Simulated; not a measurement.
**How fast states decay through GeS**

How good a tunnel barrier is GeS, and along which direction does it leak most?

Method: PBE DFT, plane waves, PAW files, in the first sound run; inputs show where later runs differ.

## Step 1: The structure

Symmetry: Cmcm, No. 63, orthorhombic system. Conventional cell: a = 3.868 Å, b = 11.058 Å, c = 3.862 Å, α = 90.00°, β = 90.00°, γ = 90.00°. Nearest to Ge lie 5 S at 2.35 to 2.74 Å. Nearest to S lie 5 Ge at 2.35 to 2.74 Å. Farther neighbours and most contacts between anions are not listed.

## Step 2: Band edges

The energy window and the wavevectors of the next steps follow from the band edges, so these are searched first, off the mesh as well.

File input.yaml:

```yaml
crystal:
  lattice:
    - [1.9341189539, -5.5289978241, 0.0]
    - [1.9341189539, 5.5289978241, 0.0]
    - [0.0, 0.0, 3.86175071]
  atoms:
    - { symbol: Ge, position: [0.86169985, 0.13830015, 0.75] }
    - { symbol: Ge, position: [0.13830015, 0.86169985, 0.25] }
    - { symbol: S, position: [0.64909672, 0.35090328, 0.75] }
    - { symbol: S, position: [0.35090328, 0.64909672, 0.25] }
kpoints:
  mp_grid: { grid: [6, 6, 6] }
  band_path: { path: [VBM, CBM], npoints: 30 }
scf:
  occupations: { method: fixed }
hamiltonian:
  xc: pbe
output:
  eigenvalues: true
```

Launch:

```
> dft run input.yaml --threads 2 --pin off --max-ram 4096MiB --backend cpu --events-out ev --progress --plain --runs-dir out
```

Numbers of over 12 decimals in the logs are rounded to 6 here.

The log of the run:

```text
Engine: dft, aarch64-unknown-linux-gnu
Pseudopotentials: kind: paw
Pseudopotential: Ge, paw, valence charge 14, recommended cutoff 420 eV (normal), Ge.paw
Pseudopotential: S, paw, valence charge 6, recommended cutoff 420 eV (normal), S.paw
Functional definition: PBE
  parameter kappa = 0.804
  parameter beta = 0.066725
  exchange = pbe_x(kappa = kappa, mu = beta*pi^2/3)
  correlation = pbe_c(beta = beta)
Crystal: 4 atoms, lattice volume = 82.593 Å³
Basis set: ecut = 420 eV, 1637 PW (Γ)
Bands: 24, of which v1, the nominal top of the filled ones, is band 20 counted from 1 (19 counted from 0)
Symmetry: 8 space group operations
Space group: Cmcm (ITA 63), of the structure as read, at distance tolerance 4.4e-5 Å
k-points: 52 of 216
Non-local potential: Ge, projectors of the file, l = 0: 2, l = 1: 2, l = 2: 3, l = 3: 1
Non-local potential: S, projectors of the file, l = 0: 2, l = 1: 2, l = 2: 2
PAW form: soft (Blöchl's): semilocal exchange-correlation on the pseudo side does not see the compensation charge
PAW one-centre angular grid: Ge, 590 points (default); XC on 64 Gauss nodes
PAW one-centre angular grid: S, 110 points (default); XC on 64 Gauss nodes
Initial density: superposition of atomic densities (neutral atoms: chi_scale 0, normalization atom), corrected by the library's trained network
Initial wavefunctions: pseudopotential atomic-orbital guess
Functional: x = pbe(κ = 0.804, μ = 0.219515), c = pbe(β = 0.066725)
SCF iter   1: F=—  HF=-10394.969379 eV  |F-HF|=—  |Δ(HF+E_count)|=         —  Δρ=1.97e-3  dr2=6.26e-3  ethr=1.77e-3  ⟨swp⟩=4.6  Hψ=4788  notcnv=0  defer=79
preconditioner: auto → Resta (q_TF=auto, 2.418 Å⁻¹)  ε∞=3.0  [insulator: Δε(μ)=0.524 eV  Ē_g=18.199 eV  n_scr=26 (ndim 8)  ℏωp=25.8 eV  f_vac=0.000  ε∞_Penn≈3.0]
SCF iter   2: F=—  HF=-10394.967380 eV  |F-HF|=—  |Δ(HF+E_count)|=   2.00e-3  Δρ=9.38e-4  dr2=7.27e-4  ethr=1.56e-5  ⟨swp⟩=2.3  Hψ=2603  notcnv=0  defer=104
SCF iter   3: F=—  HF=-10394.967578 eV  |F-HF|=—  |Δ(HF+E_count)|=   1.98e-4  Δρ=3.46e-4  dr2=7.69e-5  ethr=1.82e-6  ⟨swp⟩=2.0  Hψ=2392  notcnv=0  defer=104
SCF iter   4: F=—  HF=-10394.967613 eV  |F-HF|=—  |Δ(HF+E_count)|=   3.56e-5  Δρ=1.68e-4  dr2=2.23e-5  ethr=1.92e-7  ⟨swp⟩=2.0  Hψ=2188  notcnv=0  defer=3
SCF iter   5: F=—  HF=-10394.967637 eV  |F-HF|=—  |Δ(HF+E_count)|=   2.32e-5  Δρ=3.70e-5  dr2=1.51e-6  ethr=5.58e-8  ⟨swp⟩=2.0  Hψ=1756  notcnv=0  defer=21
SCF iter   6: F=—  HF=-10394.967638 eV  |F-HF|=—  |Δ(HF+E_count)|=   1.46e-6  Δρ=1.27e-5  dr2=1.21e-7  ethr=3.77e-9  ⟨swp⟩=2.0  Hψ=1724  notcnv=0  defer=44
SCF iter   7: F=-10394.967638 eV  HF=-10394.967638 eV  |F-HF|=9.64e-10  |Δ(HF+E_count)|=   1.24e-7  Δρ=1.91e-6  dr2=3.39e-9  ethr=2.50e-10  ⟨swp⟩=4.2  Hψ=3845  notcnv=0
SCF 1 converged in 7 iterations: F = -10394.967638 eV  dr2 = 3.39e-9
  greatest PAW one-centre occupation: 0.998 electrons in one spin orbital (limit 2), on the Ge atom at site 1 (counted from 0), in its partial waves of l = 2
NSCF: frozen V_eff on 52 k-points
NSCF: frozen V_eff on 52 k-points
[...]
SCF converged after 7 iterations
Free energy (F): -10394.967638 eV
Harris-Foulkes:  -10394.967638 eV  (|F-HF|=9.64e-10)
Internal energy: -10394.967638 eV  (E = F + TS)
E sigma→0 (E₀):  -10394.967638 eV
Fermi energy:    7.678964 eV
--- Per-component energies (eV) ---
  E_band       = -302.355843
  E_kinetic    = 431.610580
  E_local      = -5166.185610  (includes V_loc(G=0)·N_el)
  E_nonlocal   = 884.690968
  E_hartree    = 2232.852589
  E_xc         = -344.757648
  E_vxc        = -302.789190  (∫ρ·V_xc dr)
  E_paw        = -5229.324208  (= ΣΔE_a)
  E_vpaw       = -615.385897  (= ΣTr[D̂ρ^β])
  E_aug_tail   = 0.000650  (compensation charges beyond the density's cutoff)
  E_ewald      = -3203.854959
  E_smearing   = -0.000000  (= −TS)
  E_closure    = -0.000000  (closes the sum)
  Σ components = -10394.967638   (vs F -10394.967638, Δ=0.00e0)
--- Band table (eV; the first three rows and the last of 52) ---
  k-point 0: bands = [... 16 lower, 3.8446, 5.2852, 5.7455, 7.0573, 11.2588, 11.9917, 12.4419, 12.7122]
  k-point 1: bands = [... 16 lower, 4.0740, 5.4536, 6.2214, 6.7746, 10.8722, 11.1334, 11.4988, 12.3696]
  k-point 2: bands = [... 16 lower, 4.7149, 5.7696, 6.4086, 7.0774, 9.3346, 9.3989, 10.2906, 10.5016]
  k-point 51: bands = [... 16 lower, 5.4110, 5.4110, 6.8064, 6.8064, 9.6494, 9.6494, 9.6702, 9.6702]
```

The job ended after 25 s (2 threads of Arm Neoverse N1, shared host; peak memory 0.37 GiB; 42 s of CPU time).

Numbers from this step:

* free energy: -10394.9676 eV
* Fermi energy: 7.679 eV
* gap on the k-mesh: 0.5057 eV
* gap on path: 0.4935 eV, by band count; negative where bands overlap
* direct gap on path: 1.016 eV
* edge places on path: 0, 3.297 1/A along the path

The electronic bands at the labelled points (eV, zero at the Fermi level (highest filled level under fixed occupations); v1 is the highest filled band, c1 the lowest empty one):

```
  point     v4     v3     v2     v1    c1    c2    c3    c4
    VBM  -2.71  -1.73  -1.05   0.01  1.03  1.47  1.87  3.19
halfway  -3.59  -2.21  -1.43  -0.92  3.13  3.39  3.80  4.62
    CBM  -2.86  -2.37  -1.97  -0.68  0.51  3.64  4.07  4.57
```

The searched edges give 0.494 eV, against 0.506 eV on the mesh.

## Step 3: Complex bands, plane (010)

This step: PBE DFT, plane waves, PAW files; complex bands by layer matching along the plane's normal.

The same crystal is laid in a cell whose first two vectors span the (010) plane (indices of the standard conventional cell, whose axes can be ordered otherwise than in the bulk input). At fixed energy and wavevector in the plane the solver finds all kz, real and complex. A few wavevectors are listed, (0, 0), (-0.3451, 0) and (0.5, 0) in units of the plane's reciprocal vectors; the slowest state needn't be among them.

File input.yaml:

```yaml
crystal:
  lattice:
    - [3.86175071, 0.0, 0.0]
    - [0.0, 3.8682379078, 0.0]
    - [0.0, 1.9341189539, 5.5289978241]
  atoms:
    - { symbol: Ge, position: [0.25, 0.86169985, 0.2766003] }
    - { symbol: Ge, position: [0.75, 0.13830015, 0.7233997] }
    - { symbol: S, position: [0.25, 0.64909672, 0.70180656] }
    - { symbol: S, position: [0.75, 0.35090328, 0.29819344] }
kpoints:
  mp_grid: { grid: [6, 6, 6] }
scf:
  occupations: { method: fixed }
hamiltonian:
  xc: pbe
output:
  eigenvalues: true
  transmission:
    leads: [[0, 0]]
    kpoints: [[0.0, 0.0], [-0.3451, 0.0], [0.5, 0.0]]
    e_range: [-1.0, 1.49]
    de: 0.06
```

The log of the run:

```text
[...]
Crystal: 4 atoms, lattice volume = 82.593 Å³
Basis set: ecut = 420 eV, 1637 PW (Γ)
Bands: 24, of which v1, the nominal top of the filled ones, is band 20 counted from 1 (19 counted from 0)
Symmetry: 8 space group operations
[...]
k-points: 52 of 216
[...]
SCF iter   1: F=—  HF=-10394.969312 eV  |F-HF|=—  |Δ(HF+E_count)|=         —  Δρ=1.97e-3  dr2=6.28e-3  ethr=1.77e-3  ⟨swp⟩=4.7  Hψ=4790  notcnv=0  defer=76
[...]
SCF iter   7: F=-10394.967630 eV  HF=-10394.967630 eV  |F-HF|=9.31e-10  |Δ(HF+E_count)|=   1.21e-7  Δρ=1.89e-6  dr2=3.33e-9  ethr=2.50e-10  ⟨swp⟩=4.2  Hψ=3863  notcnv=0
SCF 1 converged in 7 iterations: F = -10394.967630 eV  dr2 = 3.33e-9
[...]
transmission: 7 of 21 steps passed
transmission: 14 of 21 steps passed
transmission: 21 of 21 steps passed
SCF converged after 7 iterations
Free energy (F): -10394.967630 eV
[...]
Internal energy: -10394.967630 eV  (E = F + TS)
E sigma→0 (E₀):  -10394.967630 eV
Fermi energy:    7.678963 eV
[...]
--- Band table (eV; the first three rows and the last of 52) ---
  k-point 0: bands = [... 16 lower, 3.8446, 5.2852, 5.7455, 7.0573, 11.2588, 11.9917, 12.4419, 12.7122]
  k-point 1: bands = [... 16 lower, 3.7700, 5.4023, 5.6436, 7.0563, 11.1466, 11.1935, 12.0237, 12.1725]
  k-point 2: bands = [... 16 lower, 4.0341, 5.4260, 5.6146, 7.0395, 9.2240, 11.1940, 11.8583, 12.1431]
  k-point 51: bands = [... 16 lower, 3.6596, 3.6596, 5.3558, 5.3558, 11.1907, 11.1907, 12.9275, 12.9275]
--- Transmission ---
  basis      : 137 plane waves across, 7 finite elements along
  points     : 3, as listed
  energies   : 42 from -1.000000 to 1.460000 eV about the Fermi level, 0.060000 eV apart; the leads are filled to 0.252867 eV, and channels, transmission and decay are at 0.260000 eV
  crystal 0  : Ge2S2, at the sites [0, 0], period 5.5290 Å: whole cells are its period
    offset         : up to 0.0000 Å between an atom of the period and one for which it stands
    channels       : 0.000000e0 a spin
    conductance    : none, the energies end too early or step too widely for 300 K: set another output.transmission.e_range or a lower de, or, where they end at an eighth of basis.ecutwfc, a higher one
    slowest decay  : 0.0807 /Å at (0.0000, 0.0000)
```

Wall time 24 s (2 threads); peak memory 0.4 GiB; 38 s of CPU time.

Numbers from this step:

```
level to which the leads are filled                       : 0.2529 eV from the Fermi level
decay constant at the filling level, zone centre          : 0.08075 Å⁻¹
decay constant at the filling level, slowest listed point : 0.0807 Å⁻¹
```

K parallel (0, 0); values up to 1.5 1/Å, a degenerate pair printed once or twice; energies at which all values exceed this have no row. The Im kz of the slowest decaying states by energy, zero at the highest filled level on the SCF mesh:

```
energy (eV)  decay 1 (Å⁻¹)  decay 2 (Å⁻¹)  decay 3 (Å⁻¹)  decay 4 (Å⁻¹)
     -1.000          0.145          0.447          0.461          0.537
     -0.880          0.137          0.465          0.480          0.494
     -0.820          0.130          0.466          0.474          0.488
     -0.700         0.0817          0.376          0.410          0.489
     -0.580          0.197          0.317          0.503          0.519
     -0.520          0.170          0.393          0.510          0.526
     -0.400          0.150          0.456          0.522          0.539
     -0.340          0.144          0.474          0.527          0.545
     -0.220          0.133          0.497          0.538          0.557
     -0.100          0.122          0.512          0.547          0.568
     -0.040          0.117          0.517          0.552          0.573
      0.020          0.111          0.521          0.556          0.578
      0.080          0.104          0.525          0.560          0.583
      0.200         0.0895          0.529          0.568          0.593
      0.260         0.0808          0.531          0.571          0.598
      0.380         0.0585          0.532          0.578          0.607
      0.500         0.0126          0.532          0.584          0.617
      0.560          0.531          0.587          0.621           1.02
      0.680          0.529          0.592          0.631          0.993
      0.800          0.525          0.597          0.641          0.971
      0.860          0.523          0.599          0.646          0.959
      0.980          0.519          0.604          0.658          0.933
      1.040          0.516          0.606          0.664          0.919
      1.160          0.510          0.610          0.678          0.889
      1.280          0.503          0.613          0.698          0.853
      1.340          0.499          0.614          0.712          0.831
      1.460          0.491          0.617          0.763          0.904
```

K parallel (-0.3451, 0); values up to 1.5 1/Å, a degenerate pair printed once or twice; energies at which all values exceed this have no row. Table of Im kz of the slowest decaying states by energy, zero at the highest filled level on the SCF mesh:

```
energy (eV)  decay 1 (Å⁻¹)  decay 2 (Å⁻¹)  decay 3 (Å⁻¹)  decay 4 (Å⁻¹)
     -1.000         0.0753          0.178          0.253          0.601
     -0.880          0.129          0.179          0.257          0.605
     -0.760          0.159          0.162          0.260          0.606
     -0.640          0.120          0.180          0.266          0.606
     -0.520          0.196          0.275          0.604          0.624
     -0.400          0.208          0.295          0.574          0.601
     -0.280          0.215          0.346          0.498          0.597
     -0.160          0.218          0.417          0.591           1.40
     -0.040          0.216          0.420          0.584           1.39
      0.020         0.0316          0.214          0.423          0.580
      0.080         0.0864          0.212          0.426          0.576
      0.200          0.126          0.203          0.431          0.567
      0.380          0.160          0.175          0.434          0.551
      0.500          0.163          0.432          0.538           1.34
      0.620          0.154          0.428          0.524           1.33
      0.740          0.140          0.422          0.509           1.31
      0.860          0.119          0.414          0.491           1.30
      0.980         0.0777          0.404          0.471           1.29
      1.100         0.0722          0.392          0.449           1.28
      1.220         0.0696          0.378          0.422           1.27
      1.340         0.0537          0.365          0.390           1.25
      1.460         0.0135          0.347          0.354           1.24
```

K parallel (0.5, 0); values up to 1.5 1/Å, a degenerate pair printed once or twice; energies at which all values exceed this have no row. Im kz of the slowest decaying states against energy, zero at the highest filled level on the SCF mesh:

```
energy (eV)  decay 1 (Å⁻¹)  decay 2 (Å⁻¹)  decay 3 (Å⁻¹)
     -1.000          0.238          0.549              -
     -0.880         0.0788          0.196          0.551
     -0.760          0.228          0.551              -
     -0.640          0.238          0.549              -
     -0.520          0.160          0.243          0.546
     -0.400          0.228          0.247          0.541
     -0.280          0.249          0.265          0.535
     -0.160          0.251          0.287          0.527
     -0.040          0.251          0.301          0.518
      0.020          0.251          0.305          0.513
      0.080          0.251          0.308          0.508
      0.200          0.251          0.309          0.496
      0.260          0.250          0.309          0.490
      0.380          0.248          0.304          0.475
      0.500          0.246          0.296          0.459
      0.620          0.243          0.284          0.441
      0.740          0.240          0.267          0.420
      0.860          0.235          0.245          0.396
      0.980          0.217          0.230          0.369
      1.100          0.178          0.225          0.336
      1.220          0.119          0.218          0.296
      1.340          0.211          0.244              -
      1.460          0.168          0.202              -
```

At the listed wavevectors the last open channel is at -0.04 eV and the next at +0.56 eV on the grid. At +0.26 eV, the grid energy nearest the filling level (the middle of the gap on the SCF mesh), the slowest state at the listed wavevectors decays with κ = 0.0807 Å⁻¹, its amplitude falling by e over 12 Å. Through 1 nm of this crystal that state's transmission falls by exp(−2 × 0.0807 Å⁻¹ × 10 Å) = 0.20.

## Step 4: Decay over the two-dimensional zone

The listed points could miss the slowest state, so one energy near mid-gap is solved on a mesh of 12×12.

Edit input.yaml of step 3 so:

```diff
@@ -18,6 +18,2 @@
   eigenvalues: true
-  transmission:
-    leads: [[0, 0]]
-    kpoints: [[0.0, 0.0], [-0.3451, 0.0], [0.5, 0.0]]
-    e_range: [-1.0, 1.49]
-    de: 0.06
+  transmission: { leads: [[0, 0]], kmesh: [12, 12], e_range: [0.25, 0.26], de: 0.05 }
```

The log of the run:

```text
[...]
Crystal: 4 atoms, lattice volume = 82.593 Å³
Basis set: ecut = 420 eV, 1637 PW (Γ)
Bands: 24, of which v1, the nominal top of the filled ones, is band 20 counted from 1 (19 counted from 0)
Symmetry: 8 space group operations
[...]
k-points: 52 of 216
[...]
SCF iter   1: F=—  HF=-10394.969312 eV  |F-HF|=—  |Δ(HF+E_count)|=         —  Δρ=1.97e-3  dr2=6.28e-3  ethr=1.77e-3  ⟨swp⟩=4.7  Hψ=4790  notcnv=0  defer=76
[...]
SCF iter   7: F=-10394.967630 eV  HF=-10394.967630 eV  |F-HF|=9.31e-10  |Δ(HF+E_count)|=   1.21e-7  Δρ=1.89e-6  dr2=3.33e-9  ethr=2.50e-10  ⟨swp⟩=4.2  Hψ=3863  notcnv=0
SCF 1 converged in 7 iterations: F = -10394.967630 eV  dr2 = 3.33e-9
[...]
transmission: 56 of 343 steps passed
transmission: 84 of 343 steps passed
[...]
transmission: 343 of 343 steps passed
SCF converged after 7 iterations
Free energy (F): -10394.967630 eV
[...]
Internal energy: -10394.967630 eV  (E = F + TS)
E sigma→0 (E₀):  -10394.967630 eV
Fermi energy:    7.678963 eV
[...]
--- Band table (eV; the first three rows and the last of 52) ---
  k-point 0: bands = [... 16 lower, 3.8446, 5.2852, 5.7455, 7.0573, 11.2588, 11.9917, 12.4419, 12.7122]
  k-point 1: bands = [... 16 lower, 3.7700, 5.4023, 5.6436, 7.0563, 11.1466, 11.1935, 12.0237, 12.1725]
  k-point 2: bands = [... 16 lower, 4.0341, 5.4260, 5.6146, 7.0395, 9.2240, 11.1940, 11.8583, 12.1431]
  k-point 51: bands = [... 16 lower, 3.6596, 3.6596, 5.3558, 5.3558, 11.1907, 11.1907, 12.9275, 12.9275]
--- Transmission ---
  basis      : 137 plane waves across, 7 finite elements along
  points     : 49, standing for a mesh of 12 x 12
  energies   : 1 from 0.250000 to 0.250000 eV about the Fermi level; the leads are filled to 0.252867 eV, and channels, transmission and decay are at 0.250000 eV
  crystal 0  : Ge2S2, at the sites [0, 0], period 5.5290 Å: whole cells are its period
[...]
channels       : 0.000000e0 a spin
    conductance    : none, crystal 0 has no channel at the energies, or these end too early or step too widely for 300 K: set another output.transmission.e_range or a lower de, or, where they end at an eighth of basis.ecutwfc, a higher one
    slowest decay  : 0.0823 /Å at (0.0000, 0.0000)
```

The job ended after 36 s (2 threads; peak memory 0.42 GiB; 65 s of CPU time).

Numbers from this step:

```
least decay constant on the mesh : 0.0823 Å⁻¹
```

Slowest decay constant (1/Å; 0 where a channel is open) over k1 and k2. At 0.2500 eV from the Fermi level.

Ten even steps from '_' (0.082) to '@' (0.340):
```
@@@@@@++--======--++@@@@
@@@@==------::------==@@
@@++----::......::----++
==----::..______..::----
====--..__________..--==
**++....__________....++
====--..__________..--==
==----::..______..::----
@@++----::......::----++
@@@@==------::------==@@
@@@@@@++--======--++@@@@
@@@@@@@@++==##==++@@@@@@
```
Columns: k1 (b1) from -0.5 to 0.417; rows upwards: k2 (b2) from -0.5 to 0.417.

The least value on the mesh is 0.0823 Å⁻¹ at +0.25 eV. At that energy the listed points give about 0.0822 Å⁻¹ by interpolation, so the mesh holds no clearly slower state.

(Part 1 of 2 ends here.)

[Logs are printed without paths, hosts, clocks, repeated set-up lines and the standing remarks that a program may print on its own settings, such as how far it seeks lower states.]

[Hosts, paths, dates, database ids (printed as entryN), source tags and the programs' standing remarks are cut or masked in the printed files.]
